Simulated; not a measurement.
**The AlP/GaP superlattice along [001]: levels across the interface**

Aim: core levels and layer-resolved states across the AlP/GaP superlattice along [001].

Program: an electronic-structure code. Level of theory: DFT, PBE, plane-wave PAW, default files, scalar-relativistic. Results are calculated unless marked as measured.

This is a report of a sequence of runs, with most program output left out.

### Step 1. Starting point

The cell holds 16 atoms: 4 Al, 8 P and 4 Ga. Cell: a = 3.854 Å, b = 3.854 Å, c = 21.804 Å, α = 90.0°, β = 90.0°, γ = 90.0°. It derives from AlP and GaP. How the cell was made: superlattice; lower half AlP; upper half GaP; 8 atomic planes a side; in-plane lattice 5.4505 Å as the cubic edge. The structure's axis is c.

### Step 2. Relaxation

Atoms near a foreign or missing neighbour move off the ideal sites, so they are relaxed first.

Contents of input.yaml:

```yaml
crystal:
  lattice:
    - [3.8540855109, 0.0, 0.0]
    - [0.0, 3.8540855109, 0.0]
    - [0.0, 0.0, 21.8041]
  atoms:
    - { symbol: Al, position: [0.0, 0.0, 0.0] }
    - { symbol: P, position: [0.5, 0.0, 0.0625060195] }
    - { symbol: Al, position: [0.5, 0.5, 0.125012039] }
    - { symbol: P, position: [0.0, 0.5, 0.1875180585] }
    - { symbol: Al, position: [0.0, 0.0, 0.250024078] }
    - { symbol: P, position: [0.5, 0.0, 0.3125300976] }
    - { symbol: Al, position: [0.5, 0.5, 0.3750361171] }
    - { symbol: P, position: [0.0, 0.5, 0.4375421366] }
    - { symbol: Ga, position: [0.0, 0.0, 0.5000481561] }
    - { symbol: P, position: [0.5, 0.0, 0.5625421366] }
    - { symbol: Ga, position: [0.5, 0.5, 0.6250361171] }
    - { symbol: P, position: [0.0, 0.5, 0.6875300976] }
    - { symbol: Ga, position: [0.0, 0.0, 0.750024078] }
    - { symbol: P, position: [0.5, 0.0, 0.8125180585] }
    - { symbol: Ga, position: [0.5, 0.5, 0.875012039] }
    - { symbol: P, position: [0.0, 0.5, 0.9375060195] }
kpoints:
  mp_grid: { grid: [6, 6, 2] }
scf:
  occupations: { method: fermi_dirac, width: 0.02 }
  n_extra_bands: 16
hamiltonian:
  xc: pbe
  pseudopotentials: { kind: paw }
output:
  forces: true
relax:
  f_tol: 0.03
  max_steps: 40
  cell: { fix: [a, b, angles] }
```

Started as:

```bash
$ dft run input.yaml --threads 8 --pin off --max-ram 12288MiB --backend cpu --events-out ev --progress --plain --runs-dir out
```

Wall time 14 s (8 threads of AMD EPYC 9B14 (Zen 4), shared host); peak memory 1.3 GiB.

Relaxation path:

```csv
step,energy less that of the first step (eV),largest force component (eV/Å),pressure (GPa),volume (Å³)
1,0.0000,0.0631,2.65,323.88
2,-0.0470,0.0091,1.13,329.47
3,-0.0473,0.0012,1.00,329.98
4*,-0.0488,0.0011,1.00,329.98
```

Relaxation steps marked * repeat the geometry before them on a plane-wave basis chosen anew for their cell, so energy and pressure can jump there.

The run keeps the 8 symmetry operations that it works with, so distortions that break them were not tested.

```csv
cell as run,before,after,change
a (Å),3.854,3.854,+0.0 %
b (Å),3.854,3.854,+0.0 %
c (Å),21.804,22.215,+1.9 %
volume (Å³/atom),20.24,20.62,+1.9 %
```

This step gave:

```yaml
free_energy: -23335.9382 eV
fermi_energy: 6.702 eV
gap_by_band_count: 1.439 eV
symmetry_operations: 8
pressure: 1.002 GPa
```

The relaxation ends with a largest force component of 0.0011 eV/Å.

### Step 3. Bands by layer

The main run: states along the in-plane path, weighed by the side they lie on, with the projected DOS and the planar potential.

Contents of input.yaml:

```yaml
crystal:
  lattice:
    - [3.8540855109, 0.0, 0.0]
    - [0.0, 3.8540855109, 0.0]
    - [0.0, 0.0, 22.2151901769]
  atoms:
    - { symbol: Al, position: [0.0, 0.0, -0.000168729] }
    - { symbol: P, position: [0.5, 0.0, 0.0623818188] }
    - { symbol: Al, position: [0.5, 0.5, 0.1249535394] }
    - { symbol: P, position: [0.0, 0.5, 0.187524078] }
    - { symbol: Al, position: [0.0, 0.0, 0.2500946167] }
    - { symbol: P, position: [0.5, 0.0, 0.3126663373] }
    - { symbol: Al, position: [0.5, 0.5, 0.3752168851] }
    - { symbol: P, position: [0.0, 0.5, 0.4375184372] }
    - { symbol: Ga, position: [0.0, 0.0, 0.5002204657] }
    - { symbol: P, position: [0.5, 0.0, 0.5626656024] }
    - { symbol: Ga, position: [0.5, 0.5, 0.6250853429] }
    - { symbol: P, position: [0.0, 0.5, 0.687524078] }
    - { symbol: Ga, position: [0.0, 0.0, 0.7499628132] }
    - { symbol: P, position: [0.5, 0.0, 0.8123825537] }
    - { symbol: Ga, position: [0.5, 0.5, 0.8748276904] }
    - { symbol: P, position: [0.0, 0.5, 0.9375297189] }
kpoints:
  mp_grid: { grid: [6, 6, 2] }
scf:
  occupations: { method: fermi_dirac, width: 0.02 }
  n_extra_bands: 17
hamiltonian:
  xc: pbe
  pseudopotentials: { kind: paw }
output:
  forces: true
  stress: true
  write_potential: true
  volumetric_format: []
  efg: { contact_densities: true }
  dos:
    projected: true
    de: 0.05
    e_range: [-30, 12]
    nscf_kmesh: { grid: [10, 10, 2] }
    method: { smearing: { sigma: 0.1, scheme: gaussian } }
  eigenstates:
    kpoints:
      - [0.5, 0.5, 0.0]
      - [0.46428571, 0.46428571, 0.0]
      - [0.42857143, 0.42857143, 0.0]
      - [0.39285714, 0.39285714, 0.0]
      - [0.35714286, 0.35714286, 0.0]
      - [0.32142857, 0.32142857, 0.0]
      # [... 26 more points ...]
      - [0.5, 0.4, 0.0]
      - [0.5, 0.45, 0.0]
    e_range: [-8.0, 6.0]
    unfold:
      supercell_matrix: [[1, 0, 0], [0, 1, 0], [0, 0, 1]]
      layers: { axis: 3, edges: [0.12752, 0.31002, 0.62753, 0.81002] }
```

The job ended after 21 s (8 threads; peak memory 1.9 GiB; 2.7 min of CPU time).

This step gave:

```
gap on the k-mesh                              : 1.439 eV
zero of energy                                 : valence-band maximum
share of occupied states in no projected shell : 0.0041 of the occupied states in the window
```

A(k,E), total over k along the path and E. Zero: valence-band maximum.

Ten even steps from '_' (0.1 eV⁻¹) to '@' (14.9 eV⁻¹), each cell a mean:
```
____::::::--..--++++++==++++++++----..............::::::::::::----____
--==::::====**==::::++++--::::::====--::....::------==--==--..__::==--
==::::--==--::__......====------==------====--::::....====--::::..::==
::====--::......______..--======::::----::::::....::..____--++++++==::
::::::::..______________..::::::....__________....____________::::::::
....______________________________________________________________....
______________________________________________________________________
____________________________..________________________________________
____________________::--====--------::......__________________________
________________::--::::==================--==++++::__________________
____________--====--==++::--==--::----====####****@@@@--..____________
________--++==::::::....==++--++====++++++::..::....::##****::________
----++%%**--====::====++****++++**--....__....::--====++==--####++----
@@@@%%++--::....----**==::______::----::..::::..______..****--==**@@@@
**++--..::--==++++**..____......__..::::::______::::::....::****++****
__..::----------::____::..______::..__::..::..________________......__
__________..::..__::..______________::__......________________________
______..::::..::..____________________::__......::::::::::..__________
--====----::::......::::..........::....::::::--::::::::::----======--
..__..::..........____________________....::::::------::------..____..
====--::..........____..............__......::::::::::::......--======
______________________________________________________________________
```
Columns: k along the path (Å⁻¹) from 0 to 2.78; rows upwards: E (eV) from -6.97 to 3.97.

A(k,E), AlP middle over k along the path and E. Zero: valence-band maximum.

Ten even steps from '_' (0.01 eV⁻¹) to '@' (2.59 eV⁻¹), each cell a mean:
```
____::::::--..==##++**++++******::--..........::::==--::::::::----____
====::::====**==..--::==--::::::++++--::::..--==++==++==++--..__::====
==::::--====::______--::==--------....::==++--::....__::==--::::..::==
::--====--......______::..------..::--::..__..____..______==**==++==::
::------....____________::::::::::..__________________________------::
::::..______________________..____________________________________::::
______________________________________________________________________
______________________________________________________________________
____________________..::::::::::........______________________________
________________::::::::++++++++**========--====--..__________________
____________::==++==++**----++----==--==++%%%%##%%@@@@--..____________
________--**++--::--::::==++==++++==**++++::::--....::%%****::________
--==++@@##====++--==++**********##--::..__....::======++++--##%%**----
@@@@%%++==::....==--**==..______::==--::..::::..______..++##====**@@@@
**++--..::--==**++**..____..::..__..--::::______..::::....::****++++**
__..::====--====::____::::..__..::::__--::::..________________......__
__________--::....::::______________::__::......______________________
______--==--::--::____________________--..::....------==----....______
##%%%%**====--::::::::::::::::::::::::::==++==++======++**##%%@@%%%%##
::..______________________________________..::::::::::....________..::
______________________________________________________________________
______________________________________________________________________
```
Columns: k along the path (Å⁻¹) from 0 to 2.78; rows upwards: E (eV) from -6.97 to 3.97.

A(k,E), GaP middle over k along the path and E. Zero: valence-band maximum.

Ten even steps from '_' (0.02 eV⁻¹) to '@' (2.78 eV⁻¹), each cell a mean:
```
____::::::--..----++++--==++==++----________________..::..::::----____
--==::--====++==--::****--::::::--::....____......::--::==--..__::==--
++--::--==--..__......++**==--==++====------::::::....====--::::..::++
::--==--::__....________--++++++--::::--------....::::____::==++**==::
::........________________..::::______________....____________......::
______________________________________________________________________
______________________________________________________________________
__________________________..::....____________________________________
__________________..--==++++--++====--::::..__________________________
________________------::::::--::------====::==++##--__________________
____________--==------==::::==::::--::--==####++==##@@==..____________
________--++==::::::....--==--==----======::..::____..##****::________
::--==%%**----==::--==++++**++++++--....__..__::------==----####++::::
@@@@%%++--::....----++==::____..::----......::..______..++++--==##@@@@
**++--..::--==++++++..____......__..::::..______....::....--**++++****
__..::------::--::____....______....__::......________________......__
____________::..__....______________..__..____________________________
__________::......____________________..__....__......________________
________::::....__....................__......::........______________
____..==::::......____________________....::::::========++**++::______
######==----::::::::................::::::--============------##%%%%##
....______________________________________________________________....
```
Columns: k along the path (Å⁻¹) from 0 to 2.78; rows upwards: E (eV) from -6.97 to 3.97.

Peaks of A(k,E) at the labelled points: for each region the eleven nearest the zero at most, each over 6 % of that point's highest, less those above the energy where the solved bands run out; weight and spread sum the levels within three half widths or 0.3 eV, so near peaks share levels. Peaks of the spectral function, the first 40 of 85 rows:

```csv
point,weight on,E (eV),A (1/eV),weight near the peak,rms spread of levels (eV)
M,total,-3.4,9.693,4,0.127
M,total,-3.14,12.64,12,0.195
M,total,-2.94,23.21,10,0.11
M,total,-2.86,22.89,10,0.11
M,total,-2.48,17.24,4,0.003
M,total,1.46,7.863,2,0.018
M,total,1.96,8.507,2,0
M,total,2.56,12.55,4,0.055
M,total,3.06,15.59,4,0.018
M,AlP middle,-5.3,2.977,1.448,0.09
M,AlP middle,-3.4,2.014,0.698,0.123
M,AlP middle,-2.94,3.867,1.664,0.105
M,AlP middle,-2.86,4.225,1.664,0.105
M,AlP middle,-2.48,3.516,0.824,0.003
M,AlP middle,1.46,2.199,0.565,0.018
M,AlP middle,1.96,1.315,0.301,0
M,AlP middle,2.56,2.138,0.643,0.05
M,AlP middle,3.08,3.043,0.774,0.016
M,GaP middle,-6.38,4.333,1.451,0.046
M,GaP middle,-3.4,1.523,0.776,0.123
M,GaP middle,-3.14,2.818,2.291,0.178
M,GaP middle,-2.96,4.661,2,0.112
M,GaP middle,-2.48,2.751,0.63,0.003
M,GaP middle,1.46,0.79,0.189,0.017
M,GaP middle,1.96,1.708,0.409,0
M,GaP middle,2.58,2.699,0.787,0.043
M,GaP middle,3.06,2.877,0.726,0.017
Γ,total,-2.36,9.94,6,0.111
Γ,total,-2.12,17.08,6,0.111
Γ,total,-1.5,23.99,6,0.009
Γ,total,-0.62,13.63,4,0.037
Γ,total,0,9.272,3,0.067
Γ,total,1.48,4.617,1,0
Γ,total,1.84,6.09,2,0.063
Γ,total,1.94,6.436,4,0.16
Γ,total,2.18,9.501,5,0.187
Γ,total,2.44,9.423,5,0.19
Γ,total,2.72,8.064,4,0.145
Γ,AlP middle,-2.36,1.382,1.122,0.097
Γ,AlP middle,-2.12,3.675,1.122,0.097
```

The DOS has structure finer than the step of the table below, so its rows give means over 1 eV, whole bins alone (the curve runs from -16.2 to 3.75 eV). Peaks (eV: height): total -14.3: 153; P 3p -5.2: 6.07, -2.0: 10.0, -1.5: 9.78, -1.0: 8.99; P 3s -14.4: 1.06, -9.7: 6.78, 3.2: 1.43; Ga 4p -2.4: 2.06, -2.0: 2.07, -1.6: 1.74, 2.8: 1.98; Al 3p -2.4: 2.05, -2.1: 2.06, 2.8: 1.95, 3.2: 2.08.

Table of DOS by E, zero at the valence-band maximum; means over each step; 7 of 8 lines; values in states/eV/cell:

```csv
E (eV),total,P 3p,P 3s,Ga 4p,Al 3p,Ga 4s,Al 3s
-15,3.02,0.01000,0.0557,0.0111,9.0e-4,0.00235,3.2e-4
-14,37.0,0.143,0.163,0.0359,0.00565,0.00826,0.00152
-13,0,0,0,0,0,0,0
-12,0.777,0.0191,0.370,0.0739,0.0300,0.200,0.0734
-11,3.93,0.149,1.91,0.469,0.439,0.495,0.406
-10,9.37,0.230,5.44,1.10,1.39,0.552,0.468
-9,1.92,0.0135,1.24,0.347,0.221,0.0280,0.0178
-8,0,0,0,0,0,0,0
-7,0.0244,0.0111,1.0e-4,1.2e-4,4.0e-5,0.0127,6.1e-5
-6,5.54,2.51,0.269,0.384,0.155,1.93,0.231
-5,6.50,3.42,0.435,0.235,0.434,0.470,1.44
-4,3.79,2.14,0.311,0.407,0.410,0.215,0.274
-3,9.41,5.78,0.263,1.48,1.32,0.220,0.265
-2,12.8,8.66,0.185,1.76,1.73,0.162,0.184
-1,8.85,6.66,0.0653,1.06,0.821,0.0556,0.0537
0,1.08,0.895,0.00353,0.112,0.0422,0.00238,0.00313
1,0.0403,0.00125,0.00930,0.00501,0.0185,8.8e-4,6.0e-4
2,3.21,0.498,0.504,0.493,0.717,0.385,0.188
3,11.1,2.41,1.31,1.54,1.83,1.38,1.03
```

Sums over each group's atoms; a table of it gives point samples, which can step over narrow peaks. Table of DOS of the group by E, zero at the valence-band maximum; 7 of 16 lines; values in states/eV:

```csv
E (eV),other atoms: P 3p,other atoms: P 3s,other atoms: Ga 4p,other atoms: Al 3p,AlP middle: P 3p,GaP middle: P 3p,other atoms: Ga 4s
-15,0,0,0,0,0,0,0
-14,0.00271,4.7e-4,2.7e-4,8.0e-5,0,0.00113,3.9e-5
-13,0,0,0,0,0,0,0
-12,0.00822,0.228,0.0311,0.0126,1.5e-4,0.00219,0.166
-11,0.110,1.32,0.331,0.320,0.0150,0.0204,0.352
-10,0.202,4.39,0.878,1.11,0.0302,0.0390,0.444
-9,3.3e-5,0.00870,0.00327,7.7e-4,0,7.7e-6,7.4e-5
-8,0,0,0,0,0,0,0
-7,0,0,0,0,0,0,0
-6,2.04,0.231,0.343,0.128,0.0190,0.637,1.72
-5,2.61,0.374,0.195,0.350,0.725,0.195,0.273
-4,0.781,0.196,0.0761,0.0946,0.164,0.0849,0.115
-3,3.88,0.239,0.940,0.867,0.678,0.600,0.202
-2,6.45,0.141,1.34,1.31,1.19,0.976,0.107
-1,6.00,0.0474,0.909,0.724,1.05,0.915,0.0406
0,0.396,1.6e-4,0.0433,0.0148,0.0148,0.134,1.3e-4
1,0,0,0,0,0,0,0
2,0.342,0.376,0.405,0.536,0.0374,0.0590,0.305
3,1.90,1.06,1.14,1.38,0.214,0.475,1.19
```

(Part 1 of 3 ends here.)

[Logs are printed without paths, hosts, clocks, repeated set-up lines and the standing remarks that a program may print on its own settings, such as how far it seeks lower states.]

[Hosts, paths, dates, database ids (printed as entryN), source tags and the programs' standing remarks are cut or masked in the printed files.]

[Maps of the electrostatic potential energy from the program leave out the sawtooth potential of an applied field or a dipole correction, so their vacuum need not be flat; work functions include it.]
